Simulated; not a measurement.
## Preparing TaAlO4 (C2/m) as a host crystal

Aim: the runs on the perfect crystal TaAlO4 (C2/m) that a defect calculation needs first.

Main program and level: unnamed code; plane-wave PAW DFT, LDA; relaxation of the defect-free supercell from its symmetric sites, in the first sound run; inputs show where later runs differ.

### 1. Set-up

The cell holds 144 atoms: 24 Ta, 24 Al and 96 O. Its edges and angles: a = 11.250 Å, b = 12.622 Å, c = 12.806 Å, α = 106.9°, β = 90.0°, γ = 107.3°.

### 2. Defect free supercell relaxed from its symmetric sites

This cell, the one that will hold the defects, is built from the relaxed host. Its coarser k-points can move the atoms a little, so it is relaxed from the symmetric sites, as the reference for the test of stability.

The input, pristine.symmetric/input.yaml:

```yaml
crystal:
  lattice:
    - [0.0, -11.2497219756, 0.0]
    - [-12.0517728624, 3.7499073252, -0.0020329923]
    - [3.9027782187, 0.0, -12.1971294045]
  atoms:
    - { symbol: Ta, position: [0.2980209542, 0.3940628625, 0.3840099074] }
    - { symbol: Ta, position: [0.0353123792, 0.1059371375, 0.1159900926] }
    - { symbol: Al, position: [0.2663918285, 0.2991754854, 0.0895154761] }
    - { symbol: Al, position: [0.0669415049, 0.2008245146, 0.4104845239] }
    - { symbol: O, position: [0.119316348, 0.357949044, 0.3990185498] }
    - { symbol: O, position: [0.2140169853, 0.142050956, 0.1009814502] }
    - { symbol: O, position: [0.3140600097, 0.4421800292, 0.0669898397] }
    - { symbol: O, position: [0.0192733236, 0.0578199708, 0.4330101603] }
    - { symbol: O, position: [0.0471194971, 0.1413584912, 0.2631543606] }
    - { symbol: O, position: [0.2862138363, 0.3586415088, 0.2368456394] }
    - { symbol: O, position: [0.087542348, 0.262627044, 0.0710823108] }
    - { symbol: O, position: [0.2457909853, 0.237372956, 0.4289176892] }
    - { symbol: Ta, position: [0.2980209542, 0.3940628625, 0.8840099074] }
    - { symbol: Ta, position: [0.0353123792, 0.1059371375, 0.6159900926] }
    - { symbol: Al, position: [0.2663918285, 0.2991754854, 0.5895154761] }
    - { symbol: Al, position: [0.0669415049, 0.2008245146, 0.9104845239] }
    - { symbol: O, position: [0.119316348, 0.357949044, 0.8990185498] }
    - { symbol: O, position: [0.2140169853, 0.142050956, 0.6009814502] }
    - { symbol: O, position: [0.3140600097, 0.4421800292, 0.5669898397] }
    - { symbol: O, position: [0.0192733236, 0.0578199708, 0.9330101603] }
    - { symbol: O, position: [0.0471194971, 0.1413584912, 0.7631543606] }
    - { symbol: O, position: [0.2862138363, 0.3586415088, 0.7368456394] }
    - { symbol: O, position: [0.087542348, 0.262627044, 0.5710823109] }
    - { symbol: O, position: [0.2457909853, 0.237372956, 0.9289176892] }
    - { symbol: Ta, position: [0.2980209542, 0.8940628625, 0.3840099074] }
    - { symbol: Ta, position: [0.0353123792, 0.6059371375, 0.1159900926] }
    - { symbol: Al, position: [0.2663918285, 0.7991754853, 0.0895154761] }
    - { symbol: Al, position: [0.0669415049, 0.7008245147, 0.4104845239] }
    - { symbol: O, position: [0.119316348, 0.857949044, 0.3990185498] }
    - { symbol: O, position: [0.2140169853, 0.642050956, 0.1009814502] }
[... 108 atom lines left out ...]
    - { symbol: O, position: [0.9807266764, 0.9421800292, 0.5669898397] }
    - { symbol: O, position: [0.6859399903, 0.5578199708, 0.9330101603] }
    - { symbol: O, position: [0.7137861637, 0.6413584912, 0.7631543606] }
    - { symbol: O, position: [0.9528805029, 0.8586415088, 0.7368456394] }
    - { symbol: O, position: [0.7542090147, 0.762627044, 0.5710823109] }
    - { symbol: O, position: [0.912457652, 0.737372956, 0.9289176892] }
basis:
  ecutwfc: 420
  xc_grid: 2
hamiltonian:
  xc: lda
kpoints:
  mp_grid: { grid: [1, 1, 1] }
scf:
  occupations: { method: fermi_dirac, width: 0.01 }
  max_iter: 80
output:
  forces: true
relax:
  f_tol: 0.01
  max_steps: 60
  escape_saddle: false
checkpoint:
  write: "../pristine.symmetric.run"
  compress: false
  write_wavefunctions: false
  write_every: 100000
```

The run is started by

```bash
$ dft run input.yaml --threads 4 --pin off --max-ram 15073MiB --backend cpu --events-out ev --progress --plain --runs-dir out
```

Numbers of over 12 decimals in the logs are rounded to 6 here.

Output:

```text
[... repeated set-up lines and file paths are left out, and long positions are rounded to six places ...]
Engine: dft, aarch64-unknown-linux-gnu
Pseudopotentials: kind: paw
Pseudopotential: Ta, paw, valence charge 13, recommended cutoff 420 eV (normal), Ta.paw
Pseudopotential: Al, paw, valence charge 3, recommended cutoff 420 eV (normal), Al.paw
Pseudopotential: O, paw, valence charge 6, recommended cutoff 420 eV (normal), O.paw
Functional definition: SPW92
  exchange = slater_x
  correlation = pw_c
Crystal: 144 atoms, lattice volume = 1653.765 Å³
Basis set: ecut = 420 eV, 32329 PW (Γ), exchange–correlation on 160×180×180 points (8 copies of the dense FFT grid, shifted against one another)
Bands: 624, of which v1, the nominal top of the filled ones, is band 480 counted from 1 (479 counted from 0)
Symmetry: 24 space group operations
Space group: C2/m (ITA 12), of the structure as read, at distance tolerance 1.2e-4 Å
k-points: 1
Non-local potential: Ta, projectors of the file, l = 0: 3, l = 1: 2, l = 2: 2, l = 3: 1
Non-local potential: Al, projectors of the file, l = 0: 2, l = 1: 2, l = 2: 1
Non-local potential: O, projectors of the file, l = 0: 2, l = 1: 2, l = 2: 1
PAW form: soft (Blöchl's): semilocal exchange-correlation on the pseudo side does not see the compensation charge
PAW frozen core: Ta, regenerated for the run's functional, and the local potential with it (the file was generated under x = pbe(κ = 0.804, μ = 0.219515), c = pbe(β = 0.066725))
PAW frozen core: Al, regenerated for the run's functional, and the local potential with it (the file was generated under x = pbe(κ = 0.804, μ = 0.219515), c = pbe(β = 0.066725))
PAW frozen core: O, regenerated for the run's functional, and the local potential with it (the file was generated under x = pbe(κ = 0.804, μ = 0.219515), c = pbe(β = 0.066725))
PAW one-centre angular grid: Ta, 590 points (default); XC on 64 Gauss nodes
PAW one-centre angular grid: Al, 110 points (default); XC on 64 Gauss nodes
PAW one-centre angular grid: O, 110 points (default); XC on 64 Gauss nodes
Initial density: superposition of atomic densities (neutral atoms: chi_scale 0, normalization atom), corrected by the library's trained network
Initial wavefunctions: pseudopotential atomic-orbital guess
Functional: x = slater, c = lda
SCF iter   1: F=—  HF=-298191.317483 eV  |F-HF|=—  |Δ(HF+E_count)|=         —  Δρ=1.87e-2  dr2=5.55e0  ethr=1.77e-3  ⟨swp⟩=7.0  Hψ=2646  notcnv=0  defer=6
preconditioner: auto → Resta (q_TF=auto, 2.492 Å⁻¹)  ε∞=4.7  [insulator: Δε(μ)=3.919 eV  Ē_g=13.068 eV  σ=0.010 eV  W_gap=1.00  n_scr=430 (ndim 8)  ℏωp=25.3 eV  f_vac=0.096  D(μ)=0.00/eV (n_scr^D=0)  ε∞_Penn≈4.7]
SCF iter   2: F=—  HF=-298190.043672 eV  |F-HF|=—  |Δ(HF+E_count)|=    1.27e0  Δρ=5.86e-3  dr2=3.27e-1  ethr=5.79e-4  ⟨swp⟩=2.0  Hψ=1006  notcnv=0  defer=139
SCF iter   3: F=—  HF=-298189.972698 eV  |F-HF|=—  |Δ(HF+E_count)|=   7.10e-2  Δρ=2.30e-3  dr2=5.19e-2  ethr=3.41e-5  ⟨swp⟩=2.0  Hψ=802  notcnv=0  defer=139
SCF iter   4: F=—  HF=-298189.961922 eV  |F-HF|=—  |Δ(HF+E_count)|=   1.08e-2  Δρ=1.11e-3  dr2=1.77e-2  ethr=5.40e-6  ⟨swp⟩=2.0  Hψ=805  notcnv=0  defer=139
SCF iter   5: F=—  HF=-298189.958052 eV  |F-HF|=—  |Δ(HF+E_count)|=   3.87e-3  Δρ=1.82e-4  dr2=6.03e-4  ethr=1.84e-6  ⟨swp⟩=2.0  Hψ=802  notcnv=0  defer=139
SCF iter   6: F=—  HF=-298189.959145 eV  |F-HF|=—  |Δ(HF+E_count)|=   1.09e-3  Δρ=1.35e-4  dr2=2.76e-4  ethr=6.28e-8  ⟨swp⟩=2.0  Hψ=869  notcnv=0  defer=139
SCF iter   7: F=—  HF=-298189.959107 eV  |F-HF|=—  |Δ(HF+E_count)|=   3.79e-5  Δρ=3.11e-5  dr2=2.54e-5  ethr=2.88e-8  ⟨swp⟩=2.0  Hψ=851  notcnv=0  defer=139
SCF iter   8: F=—  HF=-298189.959112 eV  |F-HF|=—  |Δ(HF+E_count)|=   4.88e-6  Δρ=1.36e-5  dr2=3.53e-6  ethr=2.65e-9  ⟨swp⟩=2.0  Hψ=773  notcnv=0  defer=139
SCF iter   9: F=-298189.959112 eV  HF=-298189.959113 eV  |F-HF|=6.74e-7  |Δ(HF+E_count)|=   8.34e-7  Δρ=9.30e-6  dr2=1.23e-6  ethr=2.60e-10  ⟨swp⟩=4.0  Hψ=1748  notcnv=0
SCF 1 converged in 9 iterations: F = -298189.959112 eV  dr2 = 1.23e-6
  greatest PAW one-centre occupation: 1.000 electrons in one spin orbital (limit 2), on the Ta atom at site 133 (counted from 0), in its partial waves of l = 0
relax step   1: F+E_penalty+E_count = -298189.95911185 eV  Δ(F+E_penalty+E_count) = +0.000e0 eV  max|allowed force component| = 8.460e-2 eV/Å  Δτ_max = 0.0000 Å  (9 SCF iters, dr2 threshold 2.50e-6 eV, accepted)
[... the SCF cycles and remarks between the steps are left out from here to the last step ...]
relax step   2: F+E_penalty+E_count = -298189.96666942 eV  Δ(F+E_penalty+E_count) = -7.558e-3 eV  max|allowed force component| = 4.499e-2 eV/Å  Δτ_max = 0.0034 Å  (6 SCF iters, dr2 threshold 4.47e-7 eV, accepted)
relax step   3: F+E_penalty+E_count = -298189.96953377 eV  Δ(F+E_penalty+E_count) = -2.864e-3 eV  max|allowed force component| = 1.737e-2 eV/Å  Δτ_max = 0.0034 Å  (6 SCF iters, dr2 threshold 1.26e-7 eV, accepted)
SCF iter   1: F=—  HF=-298189.968638 eV  |F-HF|=—  |Δ(HF+E_count)|=         —  Δρ=1.29e-4  dr2=2.52e-4  ethr=9.40e-8  ⟨swp⟩=2.0  Hψ=1110  notcnv=0  defer=139
SCF iter   2: F=—  HF=-298189.968544 eV  |F-HF|=—  |Δ(HF+E_count)|=   9.47e-5  Δρ=6.09e-5  dr2=4.24e-5  ethr=2.63e-8  ⟨swp⟩=2.0  Hψ=969  notcnv=0  defer=139
SCF iter   3: F=—  HF=-298189.969859 eV  |F-HF|=—  |Δ(HF+E_count)|=   1.32e-3  Δρ=2.86e-5  dr2=1.17e-5  ethr=4.42e-9  ⟨swp⟩=2.0  Hψ=797  notcnv=0  defer=139
SCF iter   4: F=—  HF=-298189.969855 eV  |F-HF|=—  |Δ(HF+E_count)|=   3.78e-6  Δρ=5.09e-6  dr2=3.77e-7  ethr=1.22e-9  ⟨swp⟩=2.0  Hψ=773  notcnv=0  defer=139
SCF iter   5: F=—  HF=-298189.969855 eV  |F-HF|=—  |Δ(HF+E_count)|=   3.58e-8  Δρ=2.76e-6  dr2=1.15e-7  ethr=1.04e-11  ⟨swp⟩=4.0  Hψ=1962  notcnv=0
SCF iter   6: F=-298189.969855 eV  HF=-298189.969855 eV  |F-HF|=2.91e-10  |Δ(HF+E_count)|=   1.91e-8  Δρ=6.00e-7  dr2=6.29e-9  ethr=1.04e-11  ⟨swp⟩=3.0  Hψ=1492  notcnv=0
SCF 4 converged in 6 iterations: F = -298189.969855 eV  dr2 = 6.29e-9
relax step   4: F+E_penalty+E_count = -298189.96985507 eV  Δ(F+E_penalty+E_count) = -3.213e-4 eV  max|allowed force component| = 8.269e-3 eV/Å  Δτ_max = 0.0007 Å  (6 SCF iters, accepted)
SCF converged after 6 iterations
Free energy (F): -298189.969855 eV
Harris-Foulkes:  -298189.969855 eV  (|F-HF|=2.91e-10)
Internal energy: -298189.969855 eV  (E = F + TS)
E sigma→0 (E₀):  -298189.969855 eV
Fermi energy:    8.680794 eV
--- Per-component energies (eV) ---
  E_band       = -6329.279468
  E_kinetic    = 26270.796792
  E_local      = -65562.407896  (includes V_loc(G=0)·N_el)
  E_nonlocal   = 5541.251340
  E_hartree    = 24269.892690
  E_xc         = -13135.488521
[...]
atom  30  O      0.00135659    -0.00037610     0.00130223
  atom  31  O     -0.00043719    -0.00010158     0.00000047
  atom  32  O      0.00043719     0.00010158    -0.00000047
  atom  33  O     -0.00233987     0.00009427     0.00339719
  atom  34  O      0.00233987    -0.00009427    -0.00339719
  atom  35  O      0.00407144     0.00040352    -0.00042752
  atom  36  O     -0.00407144    -0.00040352     0.00042752
  atom  37  Ta    -0.00103081    -0.00008788    -0.00061854
  atom  38  Ta     0.00103081     0.00008788     0.00061854
  atom  39  Al    -0.00826885     0.00016630     0.00128472
  atom  40  Al     0.00826885    -0.00016630    -0.00128472
[...]
atom 133  Ta    -0.00103081    -0.00008788    -0.00061854
  atom 134  Ta     0.00103081     0.00008788     0.00061854
  atom 135  Al    -0.00826885     0.00016630     0.00128472
  atom 136  Al     0.00826885    -0.00016630    -0.00128472
  atom 137  O     -0.00135659     0.00037610    -0.00130223
  atom 138  O      0.00135659    -0.00037610     0.00130223
  atom 139  O     -0.00043719    -0.00010158     0.00000047
  atom 140  O      0.00043719     0.00010158    -0.00000047
  atom 141  O     -0.00233987     0.00009427     0.00339719
  atom 142  O      0.00233987    -0.00009427    -0.00339719
  atom 143  O      0.00407144     0.00040352    -0.00042752
  atom 144  O     -0.00407144    -0.00040352     0.00042752
  max |Σ_I F_I| component: 1.73e-17 eV/Å
--- Relaxed structure (4 steps of the walk, 4 accepted, 0 SCFs on fresh bases) ---
  F+E_penalty+E_count = -298189.96985507 eV   max|allowed force component| = 8.269e-3 eV/Å
  atoms:
    - { symbol: Ta, position: [0.297979, 0.393944, 0.384089] }
    - { symbol: Ta, position: [0.035355, 0.106056, 0.115911] }
    - { symbol: Al, position: [0.266396, 0.299189, 0.089597] }
    - { symbol: Al, position: [0.066938, 0.200811, 0.410403] }
    - { symbol: O, position: [0.119437, 0.358315, 0.398660] }
    - { symbol: O, position: [0.213896, 0.141685, 0.101340] }
    - { symbol: O, position: [0.314059, 0.442244, 0.066988] }
    - { symbol: O, position: [0.019274, 0.057756, 0.433012] }
    - { symbol: O, position: [0.047194, 0.141562, 0.263160] }
    - { symbol: O, position: [0.286139, 0.358438, 0.236840] }
    - { symbol: O, position: [0.087575, 0.262700, 0.070885] }
    - { symbol: O, position: [0.245758, 0.237300, 0.429115] }
    - { symbol: Ta, position: [0.297979, 0.393944, 0.884089] }
    - { symbol: Ta, position: [0.035355, 0.106056, 0.615911] }
    - { symbol: Al, position: [0.266396, 0.299189, 0.589597] }
    - { symbol: Al, position: [0.066938, 0.200811, 0.910403] }
    - { symbol: O, position: [0.119437, 0.358315, 0.898660] }
    - { symbol: O, position: [0.213896, 0.141685, 0.601340] }
    - { symbol: O, position: [0.314059, 0.442244, 0.566988] }
    - { symbol: O, position: [0.019274, 0.057756, 0.933012] }
    - { symbol: O, position: [0.047194, 0.141562, 0.763160] }
    - { symbol: O, position: [0.286139, 0.358438, 0.736840] }
    - { symbol: O, position: [0.087575, 0.262700, 0.570885] }
    - { symbol: O, position: [0.245758, 0.237300, 0.929115] }
    - { symbol: Ta, position: [0.297979, 0.893944, 0.384089] }
    - { symbol: Ta, position: [0.035355, 0.606056, 0.115911] }
    - { symbol: Al, position: [0.266396, 0.799189, 0.089597] }
    - { symbol: Al, position: [0.066938, 0.700811, 0.410403] }
    - { symbol: O, position: [0.119437, 0.858315, 0.398660] }
    - { symbol: O, position: [0.213896, 0.641685, 0.101340] }
    - { symbol: O, position: [0.314059, 0.942244, 0.066988] }
    - { symbol: O, position: [0.019274, 0.557756, 0.433012] }
    - { symbol: O, position: [0.047194, 0.641562, 0.263160] }
    - { symbol: O, position: [0.286139, 0.858438, 0.236840] }
    - { symbol: O, position: [0.087575, 0.762700, 0.070885] }
    - { symbol: O, position: [0.245758, 0.737300, 0.429115] }
    - { symbol: Ta, position: [0.297979, 0.893944, 0.884089] }
    - { symbol: Ta, position: [0.035355, 0.606056, 0.615911] }
    - { symbol: Al, position: [0.266396, 0.799189, 0.589597] }
    - { symbol: Al, position: [0.066938, 0.700811, 0.910403] }
    - { symbol: O, position: [0.119437, 0.858315, 0.898660] }
    - { symbol: O, position: [0.213896, 0.641685, 0.601340] }
    - { symbol: O, position: [0.314059, 0.942244, 0.566988] }
    - { symbol: O, position: [0.019274, 0.557756, 0.933012] }
    - { symbol: O, position: [0.047194, 0.641562, 0.763160] }
    - { symbol: O, position: [0.286139, 0.858438, 0.736840] }
    - { symbol: O, position: [0.087575, 0.762700, 0.570885] }
    - { symbol: O, position: [0.245758, 0.737300, 0.929115] }
    - { symbol: Ta, position: [0.631312, 0.393944, 0.384089] }
    - { symbol: Ta, position: [0.368688, 0.106056, 0.115911] }
    - { symbol: Al, position: [0.599729, 0.299189, 0.089597] }
    - { symbol: Al, position: [0.400271, 0.200811, 0.410403] }
    - { symbol: O, position: [0.452771, 0.358315, 0.398660] }
    - { symbol: O, position: [0.547229, 0.141685, 0.101340] }
    - { symbol: O, position: [0.647393, 0.442244, 0.066988] }
    - { symbol: O, position: [0.352607, 0.057756, 0.433012] }
    - { symbol: O, position: [0.380528, 0.141562, 0.263160] }
    - { symbol: O, position: [0.619472, 0.358438, 0.236840] }
    - { symbol: O, position: [0.420908, 0.262700, 0.070885] }
    - { symbol: O, position: [0.579092, 0.237300, 0.429115] }
    - { symbol: Ta, position: [0.631312, 0.393944, 0.884089] }
    - { symbol: Ta, position: [0.368688, 0.106056, 0.615911] }
    - { symbol: Al, position: [0.599729, 0.299189, 0.589597] }
    - { symbol: Al, position: [0.400271, 0.200811, 0.910403] }
[...]
- { symbol: Ta, position: [0.631312, 0.893944, 0.384089] }
    - { symbol: Ta, position: [0.368688, 0.606056, 0.115911] }
    - { symbol: Al, position: [0.599729, 0.799189, 0.089597] }
    - { symbol: Al, position: [0.400271, 0.700811, 0.410403] }
[...]
- { symbol: Ta, position: [0.631312, 0.893944, 0.884089] }
    - { symbol: Ta, position: [0.368688, 0.606056, 0.615911] }
    - { symbol: Al, position: [0.599729, 0.799189, 0.589597] }
    - { symbol: Al, position: [0.400271, 0.700811, 0.910403] }
[...]
- { symbol: Ta, position: [0.964645, 0.393944, 0.384089] }
    - { symbol: Ta, position: [0.702021, 0.106056, 0.115911] }
    - { symbol: Al, position: [0.933062, 0.299189, 0.089597] }
    - { symbol: Al, position: [0.733604, 0.200811, 0.410403] }
[...]
- { symbol: Ta, position: [0.964645, 0.393944, 0.884089] }
    - { symbol: Ta, position: [0.702021, 0.106056, 0.615911] }
    - { symbol: Al, position: [0.933062, 0.299189, 0.589597] }
    - { symbol: Al, position: [0.733604, 0.200811, 0.910403] }
[...]
- { symbol: Ta, position: [0.964645, 0.893944, 0.384089] }
    - { symbol: Ta, position: [0.702021, 0.606056, 0.115911] }
    - { symbol: Al, position: [0.933062, 0.799189, 0.089597] }
    - { symbol: Al, position: [0.733604, 0.700811, 0.410403] }
[...]
- { symbol: O, position: [0.713861, 0.641562, 0.263160] }
    - { symbol: O, position: [0.952806, 0.858438, 0.236840] }
    - { symbol: O, position: [0.754242, 0.762700, 0.070885] }
    - { symbol: O, position: [0.912425, 0.737300, 0.429115] }
    - { symbol: Ta, position: [0.964645, 0.893944, 0.884089] }
    - { symbol: Ta, position: [0.702021, 0.606056, 0.615911] }
    - { symbol: Al, position: [0.933062, 0.799189, 0.589597] }
    - { symbol: Al, position: [0.733604, 0.700811, 0.910403] }
    - { symbol: O, position: [0.786104, 0.858315, 0.898660] }
    - { symbol: O, position: [0.880563, 0.641685, 0.601340] }
    - { symbol: O, position: [0.980726, 0.942244, 0.566988] }
    - { symbol: O, position: [0.685941, 0.557756, 0.933012] }
    - { symbol: O, position: [0.713861, 0.641562, 0.763160] }
    - { symbol: O, position: [0.952806, 0.858438, 0.736840] }
    - { symbol: O, position: [0.754242, 0.762700, 0.570885] }
    - { symbol: O, position: [0.912425, 0.737300, 0.929115] }
```

Wall time 83 s (4 threads of Arm Neoverse V2, shared host); peak memory 2.6 GiB.

Step by step:

| step | energy less that of the first step (eV) | largest force component (eV/Å) |
| --- | --- | --- |
| 1 | 0.0000 | 0.0846 |
| 2 | -0.0076 | 0.0450 |
| 3 | -0.0104 | 0.0174 |
| 4 | -0.0107 | 0.0083 |

Forces are held to the 24 operations that the run works with; a distortion that breaks them can't arise in this run.

(Part 1 of 2 ends here.)

[Logs are printed without paths, hosts, clocks, repeated set-up lines and the standing remarks that a program may print on its own settings, such as how far it seeks lower states.]

[Hosts, paths, dates, database ids (printed as entryN), source tags and the programs' standing remarks are cut or masked in the printed files.]

[Runs of the host that timed out are not shown.]

[For some hosts the program warned that the k-mesh of the response run may be too coarse for force constants and the static dielectric constant; such warnings are not always shown.]
